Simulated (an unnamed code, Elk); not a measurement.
**BeI2 (model structure): what the settings do to the optical spectrum**

Settings are changed, step by step, from a base run on BeI2 (model structure). The structure is a model built here, which may or may not match a known phase. The cell is first relaxed with the unnamed code.

Program: Elk 11.2.3 (patched build). Level of theory: DFT, PBE, all-electron APW+lo, Dirac cores, scalar-relativistic bands, independent-particle optical response without local fields. Results are calculated unless marked as measured.

Most raw output is cut from this account.

### Step 1. Starting point

The cell holds 3 atoms: 2 I and 1 Be. Cell: a = 3.740 Å, b = 3.740 Å, c = 30.015 Å, α = 90.0°, β = 90.0°, γ = 120.0°. All Mg replaced by Be in a single layer of MgI2. Vacuum lies along c. The height across the vacuum is the one that the program set for its solve, not the one typed.

Structure file:

```cif
data_structure
_symmetry_space_group_name_H-M 'P 1'
_symmetry_Int_Tables_number 1
_cell_length_a 3.7398
_cell_length_b 3.7398
_cell_length_c 30.0150
_cell_angle_alpha 90.000
_cell_angle_beta 90.000
_cell_angle_gamma 120.000
_cell_volume 363.56
loop_
_atom_site_label
_atom_site_type_symbol
_atom_site_fract_x
_atom_site_fract_y
_atom_site_fract_z
_atom_site_occupancy
I1 I 0.00000 0.00000 0.37560 1
I2 I 0.66667 0.33333 0.27207 1
Be3 Be 0.33333 0.66667 0.32384 1
```

### Step 2. Relaxation

Spectra hang on bond lengths, so the cell is first brought to its minimum.

This step: DFT, PBE, plane-wave PAW, default files, scalar-relativistic, relaxation (unnamed code).

Input file input.yaml:

```yaml
crystal:
  lattice:
    - [3.7398329389, 0.0, 0.0]
    - [-1.8699164694, 3.238790331, 0.0]
    - [0.0, 0.0, 19.44]
  atoms:
    - { symbol: I, position: [0.0, 0.0, 0.57992526] }
    - { symbol: I, position: [0.6666666667, 0.3333333333, 0.42007474] }
    - { symbol: Be, position: [0.3333333333, 0.6666666667, 0.5] }
  periodic: [true, true, false]
kpoints:
  mp_grid: { grid: [7, 7, 1] }
scf:
  occupations: { method: fermi_dirac, width: 0.05 }
hamiltonian:
  xc: pbe
output:
  forces: true
  stress: true
relax:
  f_tol: 0.02
  max_steps: 50
  cell: {}
```

On the command line:

```sh
$ dft run input.yaml --threads 2 --pin off --max-ram 5120MiB --backend cpu --events-out ev --progress --plain --runs-dir out
```

Run time: 11 s. Hardware: 2 threads of Arm Neoverse V2, shared host; peak memory 0.56 GiB.

With the open boundary the program solves in a cell lengthened to 30.0 Å along the normal; volumes below are of that cell.

Relaxation path:

```
step  energy less that of the first step (eV)  largest force component (eV/Å)  volume (Å³)
   1                                   0.0000                          0.1827       363.56
   2                                   0.1533                          1.4025       386.58
   3                                  -0.0372                          0.1396       374.43
   4                                  -0.0486                          0.0394       381.11
   5                                  -0.0503                          0.0013       385.05
  6*                                  -0.0508                          0.0013       385.05
```

Relaxation steps marked * repeat the geometry before them on a plane-wave basis chosen anew for their cell, so energy and pressure can jump there. Relaxation step 2 was tried and not accepted.

The run keeps the 12 symmetry operations that it works with, so distortions that break them were not tested.

```
cell as run  before  after  change
      a (Å)   3.740  3.849  +2.9 %
      b (Å)   3.740  3.849  +2.9 %
```

The atoms that moved most (Å, along periodic axes as changes of fractional coordinates times the final cell, across vacuum about the mean position):

```
atom     dx     dy      dz  length
  I1  0.000  0.000  -0.041   0.041
  I2  0.000  0.000   0.041   0.041
```

The relaxed structure:

```
I Be
1.0
     3.84881    0.00000    0.00000
    -1.92441    3.33317    0.00000
     0.00000    0.00000   30.01499
I Be
2 1
Direct
  0.00000 0.00000 0.37425
  0.66667 0.33333 0.27343
  0.33333 0.66667 0.32384
```

The relaxation ends with a largest force component of 0.0013 eV/Å.

### Step 3. Ground state

First the ground state: is it a metal or has it a gap?

This step: DFT, PBE, all-electron APW+lo, Dirac cores, scalar-relativistic bands, ground state (Elk 11.2.3 (patched build)).

The cell differs from the one that the last finished run ended in (c 30.015 → 19.440 Å).

Input file elk.in:

```
tasks
  0
  120

xctype
  20

nempty
  12

lorbcnd
  .true.

rgkmax
  7.0

swidth
  0.0018375

maxscl
  100

epsengy
  1e-05

sppath
  './'

avec
  7.273197012272 -0.000000000055 0.000000000000
  -3.636598506089 6.298773379384 0.000000000000
  0.000000000000 0.000000000000 36.736275862725

atoms
  2
  'I.in'
  2
  0.000000000000 0.000000000000 0.577837011200   0.000 0.000 0.000
  0.666666666667 0.333333333333 0.422162988800   0.000 0.000 0.000
  'Be.in'
  1
  0.333333333333 0.666666666667 0.500000000000   0.000 0.000 0.000

ngridk
  10 10 1

vkloff
  0.2500 0.5000 0.0000
```

On the command line:

```sh
$ OMP_NUM_THREADS=2 elk
```

This step gave:

```
total energy           : -14253 Ha
Fermi energy           : -1.600 eV
DOS at the Fermi level : 1.99e-9 states/eV/cell
gap on the k-mesh      : 2.588 eV
direct gap on the mesh : 3.047 eV
```

There is a gap, 2.59 eV on this mesh (points off the mesh can give less), so no carriers' term is needed.

### Step 4. Independent particles

With the density converged, the vertical transitions are summed over the zone.

This step: DFT, PBE, all-electron APW+lo, Dirac cores, scalar-relativistic bands, independent-particle optical response without local fields (Elk 11.2.3 (patched build)).

elk.in, as its differences from that of step 3:

```diff
@@ -1,4 +1,7 @@
 tasks
-  0
-  120
+  121
+
+optcomp
+  1 1
+  3 3
 
@@ -17,9 +20,7 @@
 swidth
-  0.0018375
+  0.0055124
 
-maxscl
-  100
-
-epsengy
-  1e-05
+wplot
+  400 100 0
+  0.0 0.55124
```

On the command line:

```sh
$ OMP_NUM_THREADS=2 elk
```

This step gave:

```
static polarisability along x : 2.971 Å
```

Sum at mesh points, not converged in k; values under the direct gap are tails of Lorentzian lines. Table of absorbance of the free sheet, E ∥ x by photon energy; read off at these points:

photon energy (eV), absorbance of the free sheet, E ∥ x (%) and a bar:
```
     0.00        0.0 
     0.50        0.0 
     1.00        0.0 
     1.50        0.1 
     2.00        0.1 
     2.50        0.2 
     3.00        0.6 #
     3.50        2.0 ###
     4.00        4.4 ######
     4.50       12.7 ##################
     4.80       20.4 #############################
     5.00       18.4 ##########################
     5.25       21.3 ##############################
     5.50       19.7 ############################
     6.00       16.0 #######################
     6.50       18.0 #########################
     7.00       12.3 #################
     7.50       10.3 ##############
     8.00        8.8 ############
     8.50        8.8 ############
     9.00       10.5 ###############
     9.50        8.0 ###########
    10.00        7.3 ##########
    10.50        8.1 ###########
    11.00        7.1 ##########
    11.50        5.8 ########
    12.00        5.6 ########
    12.50        5.3 #######
    13.00        4.2 ######
    13.50        3.9 ######
    14.00        3.5 #####
    14.50        3.3 #####
```

The absorbance of the free sheet, E ∥ x has its highest peak at 5.25 eV. 

### Step 5. RPA with local fields

The induced potential is part of this response.

This step: DFT, PBE, all-electron APW+lo, Dirac cores, scalar-relativistic bands, RPA, optical limit (Elk 11.2.3 (patched build)).

elk.in, as its differences from that of step 4:

```diff
@@ -1,3 +1,9 @@
 tasks
-  121
+  320
+
+fxctype
+  1
+
+gmaxrf
+  1.5
```

On the command line:

```sh
$ OMP_NUM_THREADS=2 elk
```

Numbers from this step:

- static polarisability along x: 2.501 Å

The runs together. The absorbance of the free sheet by photon energy; read off at these points:

```
photon energy (eV)  base run (%)  RPA with local fields (%)
              0.00             0                          -
              0.50       0.00470                    0.00378
              1.00        0.0200                     0.0161
              1.50        0.0503                     0.0404
              2.00         0.107                     0.0859
              2.50         0.221                      0.179
              3.00         0.601                      0.508
              3.50          2.02                       1.72
              4.00          4.45                       3.62
              4.50          12.7                       9.54
              4.80          20.4                       16.2
              5.00          18.4                       15.4
              5.25          21.3                       18.1
              5.50          19.7                       16.3
              6.00          16.0                       12.9
              6.50          18.0                       14.3
              7.00          12.3                       12.9
              7.50          10.3                       11.0
              8.00          8.76                       8.26
              8.50          8.84                       6.97
              9.00          10.5                       8.69
              9.50          7.99                       7.82
             10.00          7.31                       6.45
             10.50          8.10                       7.73
             11.00          7.15                       7.05
             11.50          5.76                       5.84
             12.00          5.64                       5.57
             12.50          5.31                       6.00
             13.00          4.21                       4.68
             13.50          3.92                       4.57
             14.00          3.50                       4.11
             14.50          3.25                       3.66
```

The static polarisability goes from 2.97 to 2.50 Å.

### Step 6. Broadening, 0.05 eV

Only the lines' width or shape changes, not the transitions.

This step: DFT, PBE, all-electron APW+lo, Dirac cores, scalar-relativistic bands, independent-particle optical response without local fields (Elk 11.2.3 (patched build)).

elk.in, as its differences from that of step 5:

```diff
@@ -1,9 +1,3 @@
 tasks
-  320
-
-fxctype
-  1
-
-gmaxrf
-  1.5
+  121
 
@@ -26,3 +20,3 @@
 swidth
-  0.0055124
+  0.0018375
```

On the command line:

```sh
$ OMP_NUM_THREADS=2 elk
```

This step gave:

| Item | Value |
| --- | --- |
| static polarisability along x | 2.973 Å |

The absorbance of the free sheet has structure finer than the step of the table below, so its rows give means over 0.5 eV, whole bins alone (the curve runs from 0 to 15.0 eV). Peaks (eV: height): base run 5.25: 21.3; broadening, 0.05 eV 4.80: 25.5, 5.17: 25.8, 5.62: 24.3, 6.56: 20.9, 7.24: 13.1, 9.00: 12.6, 10.35: 9.52.

The runs together. Absorbance of the free sheet against photon energy; means over each step:

```
photon energy (eV)  base run (%)  broadening, 0.05 eV (%)
               0.5       0.00513                  0.00171
               1.0        0.0206                  0.00689
               1.5        0.0513                   0.0172
               2.0         0.109                   0.0364
               2.5         0.229                   0.0772
               3.0         0.667                    0.389
               3.5          2.01                     1.68
               4.0          4.73                     3.92
               4.5          13.4                     13.9
               5.0          19.7                     20.9
               5.5          19.9                     21.2
               6.0          16.5                     15.8
               6.5          17.6                     18.9
               7.0          13.0                     12.5
               7.5          10.4                     10.0
               8.0          8.87                     8.44
               8.5          9.12                     8.97
               9.0          10.1                     10.5
               9.5          8.02                     7.71
              10.0          7.35                     7.06
              10.5          8.01                     8.27
              11.0          7.08                     7.10
              11.5          5.92                     5.68
              12.0          5.66                     5.60
              12.5          5.20                     5.28
              13.0          4.21                     4.00
              13.5          3.91                     3.77
              14.0          3.49                     3.38
              14.5          3.22                     3.11
```

The static polarisability stays at 2.97 Å.

### Step 7. Result

Results by setting:

```
no.                    run  static polarisability along x (Å)
  1  independent particles                              2.971
  2  RPA with local fields                              2.501
  3    broadening, 0.05 eV                              2.973
```

### Step 8. Outcome

```
static polarisability along x : 2.97 Å
```

What this shows: The static polarisability moves most in “RPA with local fields” (-16 %). It changes by under 1 % in “broadening, 0.05 eV”. On the mesh the gap is 2.59 eV and the least direct gap 3.05 eV, so on this mesh the band edges lie at different points. Across the runs of step 7 the static polarisability along x runs from 2.50 Å (RPA with local fields) to 2.97 Å (broadening, 0.05 eV). In the base spectrum excitons and phonon-assisted transitions are missing, and so are local fields; PBE gaps are as a rule too small, which pulls the onset down and the polarisability up. Spin-orbit coupling is left out although heavy atoms are present. In the base run the cell is 19.4 Å high, and the in-plane polarisability is (ε − 1) times that height over 4π; a run in another cell uses its own height. The mesh misses the corner K of the hexagonal zone, so gaps read from it can be too wide where band edges lie there. In the base run the sum runs over mesh points 0.19 Å⁻¹ apart with no interpolation, so peaks are partly noise of the mesh and static values carry its error. The mesh is shifted off Γ, so gaps read from it can miss the band edges. Besides steps told in other documents, this task had 1 run with a known fault of program or setting; those not told in a step above aren't shown.

[Machine, clock and banner lines and Python warnings are left out of the logs.]

[Logs are printed without paths, hosts, clocks, repeated set-up lines and the standing remarks that a program may print on its own settings, such as how far it seeks lower states.]

[Hosts, paths, dates, database ids (printed as entryN), source tags and the programs' standing remarks are cut or masked in the printed files.]
